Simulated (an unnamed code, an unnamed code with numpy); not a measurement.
# Band extrema and thermoelectric coefficients of La2O3, part 3 of 3

How do electrons and holes move in La2O3? Find the band edges, their curvature and the transport coefficients against doping.

unnamed code; DFT PBEsol, scalar-relativistic, plane waves, PAW; PAW set soft_1.

So far, gap on the ground-state mesh (eV): step 2 (a first look on a coarse mesh) 1.46; step 3 (relaxing the structure) 1.39; step 5 (bands over the whole zone) 1.39; step 6 (curvature at the band edges) 1.39.

**7. Transport from the interpolated bands (continued)**

Rigid bands, constant relaxation time; rows that the mesh does not resolve are left out; y agrees with x. Transport, by row, the first 40 of 48 rows:

| T (K) | doping (cm^-3, + holes) | mu - E_VBM (eV) | S x (uV/K) | S z (uV/K) | sigma/tau x (1/(Ω m s)) | sigma/tau z (1/(Ω m s)) | kappa_e/tau x (W/(m K s)) | kappa_e/tau z (W/(m K s)) | S² sigma/tau x (W/(m K² s)) | S² sigma/tau z (W/(m K² s)) | R_H, B along z (cm³/C) | Lorenz number (1e-8 V²/K²) | conductivity mass (m_e) | minority/majority carriers | mean S with tau ~ 1/DOS (uV/K) |
| --- | --- | --- | --- | --- | --- | --- | --- | --- | --- | --- | --- | --- | --- | --- | --- |
| 300 | -1.00e21 | 1.943 | -18.9 | -19.5 | 3.31e19 | 5.23e19 | 2.40e14 | 3.81e14 | 1.19e10 | 1.99e10 | -0.00624 | 2.42 | 0.714 | 3.40e-35 | -8.9 |
| 300 | -3.00e20 | 1.651 | -40.7 | -41.2 | 1.11e19 | 1.73e19 | 7.88e13 | 1.23e14 | 1.84e10 | 2.93e10 | -0.0208 | 2.37 | 0.642 | 9.20e-30 | -24.6 |
| 300 | -1.00e20 | 1.515 | -81.2 | -80.9 | 3.87e18 | 6.02e18 | 2.57e13 | 3.99e13 | 2.55e10 | 3.93e10 | -0.0625 | 2.21 | 0.615 | 5.20e-27 | -54.7 |
| 300 | -3.00e19 | 1.438 | -152.3 | -152.5 | 1.18e18 | 1.84e18 | 7.19e12 | 1.11e13 | 2.74e10 | 4.27e10 | -0.208 | 2.02 | 0.603 | 3.40e-25 | -114.9 |
| 300 | -1.00e19 | 1.395 | -234.7 | -235.1 | 3.98e17 | 6.17e17 | 2.29e12 | 3.55e12 | 2.19e10 | 3.41e10 | -0.624 | 1.92 | 0.598 | 5.40e-24 | -191.7 |
| 300 | -3.00e18 | 1.359 | -333.8 | -334.3 | 1.20e17 | 1.86e17 | 6.75e11 | 1.04e12 | 1.33e10 | 2.07e10 | -2.08 | 1.88 | 0.597 | 7.40e-23 | -288 |
| 300 | -1.00e18 | 1.329 | -427 | -427.7 | 4.00e16 | 6.19e16 | 2.23e11 | 3.45e11 | 7.29e9 | 1.13e10 | -6.25 | 1.86 | 0.596 | 7.10e-22 | -380.4 |
| 300 | -1.00e17 | 1.268 | -624.8 | -625.5 | 4.00e15 | 6.19e15 | 2.23e10 | 3.44e10 | 1.56e9 | 2.42e9 | -62.5 | 1.86 | 0.596 | 7.30e-20 | -577.8 |
| 300 | 1.00e17 | 0.1292 | 640.8 | 651.3 | 3.77e15 | 4.46e15 | 2.02e10 | 2.53e10 | 1.55e9 | 1.89e9 | 62.7 | 1.83 | 0.704 | 7.30e-20 | 598.8 |
| 300 | 1.00e18 | 0.0691 | 442.9 | 453.3 | 3.77e16 | 4.46e16 | 2.03e11 | 2.54e11 | 7.39e9 | 9.17e9 | 6.27 | 1.83 | 0.704 | 7.10e-22 | 401.2 |
| 300 | 3.00e18 | 0.0394 | 349.2 | 359.6 | 1.13e17 | 1.34e17 | 6.12e11 | 7.67e11 | 1.38e10 | 1.74e10 | 2.09 | 1.84 | 0.705 | 7.60e-23 | 308.3 |
| 300 | 1.00e19 | 0.004 | 249 | 259 | 3.74e17 | 4.50e17 | 2.07e12 | 2.61e12 | 2.32e10 | 3.02e10 | 0.627 | 1.88 | 0.705 | 5.80e-24 | 210.2 |
| 300 | 3.00e19 | -0.0363 | 163.9 | 173.1 | 1.11e18 | 1.37e18 | 6.44e12 | 8.22e12 | 2.97e10 | 4.11e10 | 0.209 | 1.96 | 0.708 | 4.00e-25 | 129.4 |
| 300 | 1.00e20 | -0.1053 | 88 | 94.2 | 3.51e18 | 4.65e18 | 2.25e13 | 2.99e13 | 2.72e10 | 4.13e10 | 0.0625 | 2.14 | 0.724 | 8.40e-27 | 60.5 |
| 300 | 3.00e20 | -0.2197 | 44.2 | 45.6 | 9.28e18 | 1.31e19 | 6.47e13 | 8.98e13 | 1.82e10 | 2.72e10 | 0.0209 | 2.31 | 0.801 | 3.40e-29 | 19.2 |
| 300 | 1.00e21 | -0.4269 | 27.2 | 18.7 | 2.25e19 | 2.95e19 | 1.71e14 | 2.18e14 | 1.66e10 | 1.03e10 | 0.00631 | 2.51 | 1.13 | 3.30e-33 | -24.8 |
| 600 | -1.00e21 | 1.938 | -37.5 | -39 | 3.28e19 | 5.21e19 | 4.64e14 | 7.42e14 | 4.62e10 | 7.91e10 | -0.00625 | 2.36 | 0.718 | 2.20e-18 | -18.2 |
| 600 | -3.00e20 | 1.642 | -79 | -79.8 | 1.10e19 | 1.71e19 | 1.46e14 | 2.28e14 | 6.87e10 | 1.09e11 | -0.0208 | 2.21 | 0.649 | 2.30e-15 | -50.4 |
| 600 | -1.00e20 | 1.498 | -142.4 | -142.5 | 3.81e18 | 5.92e18 | 4.62e13 | 7.22e13 | 7.72e10 | 1.20e11 | -0.0625 | 2.03 | 0.624 | 1.10e-13 | -104.4 |
| 600 | -3.00e19 | 1.401 | -231.7 | -231.8 | 1.16e18 | 1.80e18 | 1.33e13 | 2.07e13 | 6.23e10 | 9.69e10 | -0.208 | 1.91 | 0.615 | 2.40e-12 | -187.5 |
| 600 | -1.00e19 | 1.334 | -321.7 | -321.9 | 3.89e17 | 6.04e17 | 4.35e12 | 6.76e12 | 4.02e10 | 6.25e10 | -0.625 | 1.87 | 0.612 | 2.70e-11 | -275.1 |
| 600 | -3.00e18 | 1.268 | -423.8 | -424 | 1.17e17 | 1.81e17 | 1.30e12 | 2.01e12 | 2.10e10 | 3.26e10 | -2.08 | 1.85 | 0.611 | 3.20e-10 | -376.2 |
| 600 | -1.00e18 | 1.21 | -518 | -518.1 | 3.90e16 | 6.05e16 | 4.31e11 | 6.70e11 | 1.05e10 | 1.62e10 | -6.25 | 1.84 | 0.611 | 2.90e-9 | -470.1 |
| 600 | -1.00e17 | 1.091 | -716.2 | -716.4 | 3.90e15 | 6.05e15 | 4.31e10 | 6.69e10 | 2.00e9 | 3.11e9 | -62.5 | 1.84 | 0.611 | 3.00e-7 | -668.2 |
| 600 | 1.00e17 | 0.3132 | 729.8 | 738.8 | 3.50e15 | 4.50e15 | 3.70e10 | 4.79e10 | 1.87e9 | 2.46e9 | 63.1 | 1.77 | 0.734 | 3.00e-7 | 683.9 |
| 600 | 1.00e18 | 0.1938 | 531.6 | 540.5 | 3.50e16 | 4.50e16 | 3.70e11 | 4.79e11 | 9.90e9 | 1.31e10 | 6.31 | 1.77 | 0.735 | 2.90e-9 | 485.7 |
| 600 | 3.00e18 | 0.1362 | 437.3 | 446.1 | 1.05e17 | 1.35e17 | 1.11e12 | 1.44e12 | 2.01e10 | 2.69e10 | 2.1 | 1.77 | 0.735 | 3.20e-10 | 391.6 |
| 600 | 1.00e19 | 0.071 | 334.9 | 343.4 | 3.48e17 | 4.50e17 | 3.73e12 | 4.83e12 | 3.91e10 | 5.31e10 | 0.631 | 1.78 | 0.737 | 2.70e-11 | 289.6 |
| 600 | 3.00e19 | 0.006 | 244 | 251.8 | 1.03e18 | 1.35e18 | 1.13e13 | 1.47e13 | 6.15e10 | 8.56e10 | 0.21 | 1.82 | 0.742 | 2.60e-12 | 199.6 |
| 600 | 1.00e20 | -0.0832 | 152.8 | 158 | 3.30e18 | 4.45e18 | 3.86e13 | 5.05e13 | 7.70e10 | 1.11e11 | 0.0632 | 1.92 | 0.765 | 1.40e-13 | 109.5 |
| 600 | 3.00e20 | -0.2055 | 88.1 | 87.6 | 8.84e18 | 1.23e19 | 1.16e14 | 1.53e14 | 6.86e10 | 9.44e10 | 0.0212 | 2.14 | 0.846 | 4.30e-15 | 41.6 |
| 600 | 1.00e21 | -0.4027 | 57.6 | 48.7 | 2.17e19 | 2.82e19 | 3.29e14 | 4.40e14 | 7.20e10 | 6.71e10 | 0.00652 | 2.56 | 1.18 | 2.90e-17 | -23.1 |
| 900 | -1.00e21 | 1.93 | -55.2 | -58.1 | 3.24e19 | 5.17e19 | 6.54e14 | 1.07e15 | 9.88e10 | 1.75e11 | -0.00626 | 2.27 | 0.726 | 1.30e-12 | -27.9 |
| 900 | -3.00e20 | 1.627 | -112.1 | -113.3 | 1.08e19 | 1.69e19 | 2.02e14 | 3.20e14 | 1.36e11 | 2.17e11 | -0.0209 | 2.09 | 0.659 | 2.20e-10 | -75.5 |
| 900 | -1.00e20 | 1.468 | -186.5 | -187.2 | 3.73e18 | 5.81e18 | 6.49e13 | 1.02e14 | 1.30e11 | 2.04e11 | -0.0626 | 1.94 | 0.637 | 5.00e-9 | -143.2 |
| 900 | -3.00e19 | 1.346 | -281.9 | -282.4 | 1.14e18 | 1.76e18 | 1.90e13 | 2.98e13 | 9.02e10 | 1.41e11 | -0.209 | 1.87 | 0.629 | 8.10e-8 | -234.8 |
| 900 | -1.00e19 | 1.253 | -374 | -374.5 | 3.80e17 | 5.90e17 | 6.27e12 | 9.85e12 | 5.31e10 | 8.28e10 | -0.626 | 1.84 | 0.626 | 8.10e-7 | -325.6 |
| 900 | -3.00e18 | 1.157 | -476.8 | -477.3 | 1.14e17 | 1.77e17 | 1.88e12 | 2.95e12 | 2.59e10 | 4.04e10 | -2.09 | 1.84 | 0.625 | 9.30e-6 | -427.9 |
| 900 | -1.00e18 | 1.07 | -571.1 | -571.6 | 3.80e16 | 5.92e16 | 6.34e11 | 9.93e11 | 1.24e10 | 1.93e10 | -6.25 | 1.86 | 0.625 | 8.50e-5 | -522.1 |
| 900 | -1.00e17 | 0.8921 | -755.1 | -757.6 | 3.86e15 | 6.00e15 | 1.56e11 | 2.23e11 | 2.20e9 | 3.44e9 | -60.8 | 4.33 | 0.621 | 0.0084 | -710.3 |

Mean of the diagonal. The Seebeck coefficient by p-type doping:

| p-type doping (cm^-3) | 300 K (μV/K) | 600 K (μV/K) | 900 K (μV/K) |
| --- | --- | --- | --- |
| 1.0e17 | 644 | 733 | 768 |
| 1.0e18 | 446 | 534 | 591 |
| 3.0e18 | 353 | 440 | 496 |
| 1.0e19 | 252 | 338 | 394 |
| 3.0e19 | 167 | 247 | 301 |
| 1.0e20 | 90.1 | 154 | 205 |
| 3.0e20 | 44.7 | 87.9 | 132 |
| 1.0e21 | 24.3 | 54.7 | 87.7 |

The density of states has structure finer than the step of the table below, so its rows give means over 0.1 eV, whole bins alone (the curve runs from -1.5 to 2.88 eV). Peaks (eV: height): -1.38: 14.6, -0.96: 10.9.

Table of density of states by energy, zero at the valence-band maximum; means over each step:

energy (eV), density of states (states/eV/cell) and a bar:
```
     -1.4       12.2 ##############################
     -1.3        9.0 ######################
     -1.2        7.9 ###################
     -1.1        7.3 ##################
     -1.0        8.2 ####################
     -0.9        8.8 ######################
     -0.8        6.5 ################
     -0.7        3.9 #########
     -0.6        2.1 #####
     -0.5        1.1 ###
     -0.4        0.5 #
     -0.3        0.3 #
     -0.2        0.2 #
     -0.1        0.1 
      0.0        0.0 
      0.1        0.0 
      0.2        0.0 
      0.3        0.0 
      0.4        0.0 
      0.5        0.0 
      0.6        0.0 
      0.7        0.0 
      0.8        0.0 
      0.9        0.0 
      1.0        0.0 
      1.1        0.0 
      1.2        0.0 
      1.3        0.0 
      1.4        0.0 
      1.5        0.1 
      1.6        0.2 
      1.7        0.2 #
      1.8        0.3 #
      1.9        0.3 #
      2.0        0.4 #
      2.1        0.4 #
      2.2        0.5 #
      2.3        0.5 #
      2.4        0.6 #
      2.5        0.8 ##
      2.6        0.8 ##
      2.7        0.8 ##
      2.8        0.7 ##
```

Settings: bands on 12×12×16 points, 1161 star functions (5 a point), sums on 70×70×112; no shift of the gap.

The thermal density-of-states mass of electrons, 0.60 mₑ, agrees with 0.59 mₑ from the curvature and the valley count.

**8. What came out**

```
gap                                                      : 1.391 eV, indirect
valence-band maximum                                     : A
conduction-band minimum                                  : Γ
electron masses (mₑ)                                     : 0.444, 0.685, 0.685
hole masses (mₑ)                                         : 0.594, 0.699, 0.699
Seebeck coefficient at 300 K, n-type 1e19 cm⁻³ (x, y, z) : -235, -235, -235 µV/K
Seebeck coefficient at 300 K, p-type 1e19 cm⁻³ (x, y, z) : 249, 249, 259 µV/K
```

In words: La2O3 has an indirect gap of 1.39 eV at this level, from A to Γ, with conductivity masses of 0.58 mₑ (from the curvature) for electrons and 0.66 mₑ for holes. The conduction valley is anisotropic: its heaviest mass is 1.5 times its lightest. At 1e20 cm⁻³ and 300 K the power factor over τ is about equal for electrons and holes. Between 1e17 and 1e18 cm⁻³ the Seebeck coefficient of holes falls by 198 µV/K, the (k/e) ln 10 = 198 µV/K a decade of a non-degenerate gas. The Lorenz number goes from 1.83 there (1.86 for one parabolic band at constant τ) to 2.51 at 1e21 cm⁻³, near the degenerate limit of 2.44, in 1e-8 V²/K². Semilocal functionals usually give gaps that are too small, and light masses that are too light along with them. Spin–orbit coupling is left out, which can shift and split bands of the heavier elements. The PAW files were made for PBE, whichever functional acts on the valence electrons. The relaxation ended in space group P6/mmm.

Measured cost of this study's runs, whether or not they are used above (unnamed code, La2O3, 5 atoms, cutoff 600 eV), all on 4 threads of Arm Neoverse V2, shared host:

| run | level | k-mesh | dense mesh | runs | wall time |
| --- | --- | --- | --- | --- | --- |
| SCF | PBEsol | 3×3×6 | – | 1 | 2.4 s |
| cell relaxation | PBEsol | 6×6×8 | – | 2 | 22 to 30 s each |
| SCF, dense-mesh levels and bands, from a saved state | PBEsol | 6×6×8 | 12×12×16 | 1 | 12 s |
| SCF and states at listed k-points, from a saved state | PBEsol | 6×6×8 | – | 1 | 9.3 s |
| SCF and states at listed k-points | PBEsol | 3×3×6 | – | 4 | 1.8 to 2 s each |
| relaxation of atoms and states at listed k-points | PBEsol | 3×3×6 | – | 2 | 6.1 to 6.7 s each |
| DFPT phonons | PBEsol | 6×6×8 | – | 1 | 3.3 min |
| SCF | r2SCAN | 6×6×8 | – | 1 | 6.4 s |
| SCF, dense-mesh levels and bands, from a saved state | r2SCAN | 6×6×8 | 12×12×14 | 1 | 16 s |
| SCF and states at listed k-points, from a saved state | r2SCAN | 6×6×8 | – | 1 | 13 s |

Each time is that of one step. Some steps read the files of earlier runs, which need not all be listed here.

[Launcher and loader lines and one remark on files are left out of these logs.]

[Logs are printed without paths, hosts, clocks, repeated set-up lines and the standing remarks that a program may print on its own settings, such as how far it seeks lower states.]

[Hosts, paths, dates, database ids (printed as entryN), source tags and the programs' standing remarks are cut or masked in the printed files.]
